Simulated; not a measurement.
# Sharvin conductance of Sc (P6_3/mmc), part 2 of 2

Is Sc (P6_3/mmc) a good ballistic conductor?

unnamed code; plane-wave DFT, PBE, PAW files; ballistic transport by layer matching (Landauer), zero bias.

So far, lead conductance per cell (G₀): step 3 (current along the normal of (001)) 1.42.

**6. Transmission mesh of span 20 Å**

This rung of the mesh ladder takes 8×8 points.

This step: plane-wave DFT, PBE, PAW files; ballistic transport by layer matching (Landauer), zero bias.

System of this step: Sc. Symmetry: P6_3/mmc, No. 194, hexagonal system. Conventional cell: a = 3.309 Å, b = 3.309 Å, c = 5.268 Å, α = 90.00°, β = 90.00°, γ = 120.00°. Sc has 12 Sc at 3.25 to 3.31 Å nearest. built on the (0 0 1) plane.

The input, input.yaml:

```yaml
crystal:
  lattice:
    - [3.3088, 0.0, 0.0]
    - [-1.6544, 2.865504856, 0.0]
    - [0.0, 0.0, 5.268]
  atoms:
    - { symbol: Sc, position: [0.6666666667, 0.3333333333, 0.25] }
    - { symbol: Sc, position: [0.3333333333, 0.6666666667, 0.75] }
hamiltonian:
  xc: pbe
scf:
  occupations: { method: fermi_dirac, width: 0.05 }
kpoints:
  mp_grid: { grid: [14, 14, 8] }
output:
  transmission: { leads: [[0, 0]], kmesh: [8, 8], e_range: [-0.27, 0.27], de: 0.036 }
```

Command:

```bash
$ dft run input.yaml --threads 8 --pin off --max-ram 14336MiB --backend cpu --events-out ev --progress --plain --runs-dir out
```

Run time: 5.2 s. Hardware: 8 threads of Arm Neoverse V1, shared host; peak memory 0.43 GiB.

The run finished with changed settings (output.transmission.kmesh = [8, 8]); it serves as a test.

**7. Transmission mesh of span 40 Å**

This rung of the mesh ladder takes 14×14 points.

Changes to input.yaml since step 6:

```diff
@@ -15,2 +15,6 @@
 output:
-  transmission: { leads: [[0, 0]], kmesh: [8, 8], e_range: [-0.27, 0.27], de: 0.036 }
+  transmission:
+    leads: [[0, 0]]
+    kmesh: [14, 14]
+    e_range: [-0.27, 0.27]
+    de: 0.036
```

Elapsed: 12 s, on 8 threads; peak memory 0.43 GiB; 48 s of CPU time.

The run finished with changed settings (output.transmission.kmesh = [14, 14]); it serves as a test.

**8. Transmission mesh of span 130 Å: output.transmission.kmesh = [46, 46]**

This rung of the mesh ladder takes 46×46 points.

Changes to input.yaml since step 7:

```diff
@@ -17,3 +17,3 @@
     leads: [[0, 0]]
-    kmesh: [14, 14]
+    kmesh: [46, 46]
     e_range: [-0.27, 0.27]
```

Elapsed: 91 s, on 8 threads; peak memory 0.46 GiB.

This step gave:

* free energy: -4271.6295 eV
* energy at zero smearing: -4271.6119 eV
* Fermi energy: 9.110 eV
* cell area: 9.481 Å²
* ballistic conductance of the lead: 1.16e15 S/m²
* estimated errors of the lead's conductance: 0, 0.6, 0.1 % (band edges, k-mesh, distance from neutral)
* lead conductance per cell: 1.415 G₀

Per spin. The open channels, zone mean, lead by energy, zero at the Fermi level:

| energy (eV) | open channels, zone mean, lead |
| --- | --- |
| -0.270 | 1.05 |
| -0.234 | 1.13 |
| -0.198 | 1.19 |
| -0.162 | 1.24 |
| -0.126 | 1.30 |
| -0.090 | 1.34 |
| -0.054 | 1.38 |
| -0.018 | 1.42 |
| 0.018 | 1.44 |
| 0.054 | 1.45 |
| 0.090 | 1.37 |
| 0.126 | 1.25 |
| 0.162 | 0.964 |
| 0.198 | 0.666 |
| 0.234 | 0.610 |
| 0.270 | 0.629 |

Open channels over k1 and k2. At -0.0180 eV from the Fermi level (the log's summary may quote the solved energy on the other side of it).

Values, 12 rows by 16 columns, each cell a mean:
```
2.00 2.00 2.00 2.00 2.00 2.00 2.00 2.00 2.00 2.00 2.00 2.00 2.00 2.00 2.00 2.00
2.00 2.00 1.46 1.08 1.26 1.28 1.05 1.30 1.64 1.99 2.00 2.00 1.93 1.28 2.00 2.00
2.00 1.80 1.02 1.00 1.00 1.00 1.00 1.00 1.00 1.15 1.81 2.00 2.00 1.70 2.00 2.00
2.00 2.00 1.09 1.00 0.99 0.60 0.39 0.48 0.82 1.00 1.13 1.77 2.00 2.00 2.00 2.00
2.00 1.80 1.02 1.00 0.87 0.00 0.00 0.00 0.00 0.39 0.96 1.03 1.33 1.93 2.00 2.00
2.00 2.00 1.18 1.00 0.94 0.11 0.00 0.00 0.00 0.00 0.24 0.97 1.00 1.33 2.00 2.00
2.00 2.00 1.80 1.06 1.00 0.75 0.06 0.00 0.00 0.00 0.00 0.61 1.00 1.00 1.66 2.00
2.00 2.00 2.00 1.78 1.29 1.00 0.85 0.25 0.00 0.00 0.00 0.58 1.00 1.00 1.54 2.00
2.00 2.00 2.00 2.00 1.99 1.56 1.00 1.00 0.83 0.65 0.71 0.99 1.00 1.00 1.69 2.00
2.00 2.00 1.43 1.85 2.00 1.99 1.57 1.14 1.00 1.00 1.00 1.00 1.00 1.00 1.51 2.00
2.00 2.00 1.80 1.83 2.00 2.00 2.00 1.94 1.66 1.41 1.45 1.57 1.35 1.53 1.95 2.00
2.00 2.00 2.00 2.00 2.00 2.00 2.00 2.00 2.00 2.00 2.00 2.00 2.00 2.00 2.00 2.00
```
Columns: k1 (b1) from -0.5 to 0.478; rows upwards: k2 (b2) from -0.5 to 0.478.

K parallel (0, 0); listed up to 1.5 Å⁻¹. Im kz of the slowest decaying states against energy, zero at the Fermi level:

| energy (eV) | decay 1 (Å⁻¹) | decay 2 (Å⁻¹) | decay 3 (Å⁻¹) |
| --- | --- | --- | --- |
| -0.270 | 0.352 | 0.840 | 1.47 |
| -0.234 | 0.347 | 0.833 | 1.47 |
| -0.198 | 0.341 | 0.825 | 1.47 |
| -0.162 | 0.335 | 0.818 | 1.46 |
| -0.126 | 0.328 | 0.811 | 1.46 |
| -0.090 | 0.321 | 0.803 | 1.46 |
| -0.054 | 0.314 | 0.796 | 1.45 |
| -0.018 | 0.306 | 0.788 | 1.45 |
| 0.018 | 0.298 | 0.780 | 1.45 |
| 0.054 | 0.288 | 0.772 | 1.44 |
| 0.090 | 0.278 | 0.764 | 1.44 |
| 0.126 | 0.267 | 0.755 | 1.44 |
| 0.162 | 0.255 | 0.747 | 1.43 |
| 0.198 | 0.242 | 0.738 | 1.43 |
| 0.234 | 0.227 | 0.730 | 1.43 |
| 0.270 | 0.209 | 0.721 | 1.42 |

**9. Conductance against the mesh**

This step: plane-wave DFT, PBE, PAW files; ballistic transport by layer matching (Landauer), zero bias; conductance against the mesh across the current.

Ballistic conductance of the lead against span of the mesh:

| span of the mesh (Å) | ballistic conductance of the lead (S/m²) |
| --- | --- |
| 20.0 | 1.1e15 |
| 40.0 | 1.2e15 |
| 80.0 | 1.2e15 |
| 130.0 | 1.2e15 |

**10. Summary of results**

```json
{"Sharvin conductance along the normal of (001)": "1.2e15 S/m²", "Sharvin conductance along the normal of (100)": "6.3e14 S/m²", "DOS at the Fermi level per atom": "2.20 states/eV an atom", "r.m.s. Fermi speed": "2.4e5 m/s", "resistivity × relaxation time": "3.7e-21 Ω m s"}
```

**Reading.** Sc (P6_3/mmc) conducts ballistically at 0.63 to 1.2×10¹⁵ S/m², near copper's free-electron value, G0 k_F²/4π = 1.14×10¹⁵ S/m² for k_F = 1.36 Å⁻¹. The mean over these directions is 0.89×10¹⁵ S/m²; for a spherical Fermi surface 3/(4 G/A) would give ρλ = 8.4×10⁻¹⁶ Ω m², and narrow wires want a small ρλ. The best direction conducts 1.9 times the worst, well beyond the error estimate of up to 4.2 % for each. This Fermi surface has several sheets, so the spherical formula is a guide alone. A ballistic conductance counts channels; it says nothing of how often electrons scatter.

[Logs are printed without paths, hosts, clocks, repeated set-up lines and the standing remarks that a program may print on its own settings, such as how far it seeks lower states.]

[Hosts, paths, dates, database ids (printed as entryN), source tags and the programs' standing remarks are cut or masked in the printed files.]
